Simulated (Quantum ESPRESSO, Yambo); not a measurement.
Two runs on InP (F-43m).

The database entry behind the starting cell differs from later determinations by our own check (0.1 to 0.3 % short, probably kX units), so it need not match the best structure at ambient conditions.

```
In P
1.0
     0.00000    2.93050    2.93050
     2.93050    0.00000    2.93050
     2.93050    2.93050    0.00000
In P
1 1
Cartesian
  0.0000 0.0000 0.0000
  1.4652 1.4652 1.4652
```

The cell and positions come from the Crystallography Open Database and are kept as given unless a step says otherwise.

The first (Yambo, G0W0 on PBE, norm-conserving files, 4×4×4 mesh, 127 bands, screening to 197.3 eV, Godby-Needs plasmon pole) moved the gap on the mesh from 0.71 eV to 1.40 eV.

Q: What gap does the second give (Yambo, evGW on PBE, norm-conserving files, 4×4×4 mesh, 127 bands, screening to 197.3 eV, Godby-Needs plasmon pole, carried to self-consistency)?

1.57 eV, that is +0.18 eV from the first. Updating W too weakens the screening and widens the gap further.

The 4×4×4 mesh is coarse for this cell, which bears on the long-range parts of exchange and screening.

The many-body steps are scalar-relativistic: spin-orbit coupling is not in them.

Wall times in the study that this comes from, which may hold more runs than are used here (PBE, InP, 2 atoms, cutoff 80 Ry), all on 4 MPI ranks of Arm Neoverse V1, shared host:

| program | run | k-mesh | bands | runs | wall time |
| --- | --- | --- | --- | --- | --- |
| Quantum ESPRESSO's pw.x | SCF | 6×6×6 | – | 1 | 6.1 s |
| Quantum ESPRESSO's pw.x | states at fixed density | 4×4×4 | 127 | 1 | 9.2 s |

Each time is that of one step. Some steps read the files of earlier runs, which need not all be listed here.

[Paths, hosts, dates, memory and timing lines, banners, echoed tables and standing remarks are left out of the program output.]

[Logs are printed without paths, hosts, clocks, repeated set-up lines and the standing remarks that a program may print on its own settings, such as how far it seeks lower states.]

[Runs of the session that timed out or met a known fault of the program may be left out.]

[Hosts, paths, dates, database ids (printed as entryN), source tags and the programs' standing remarks are cut or masked in the printed files.]

[This study's Quantum ESPRESSO runs used version 7.5.]
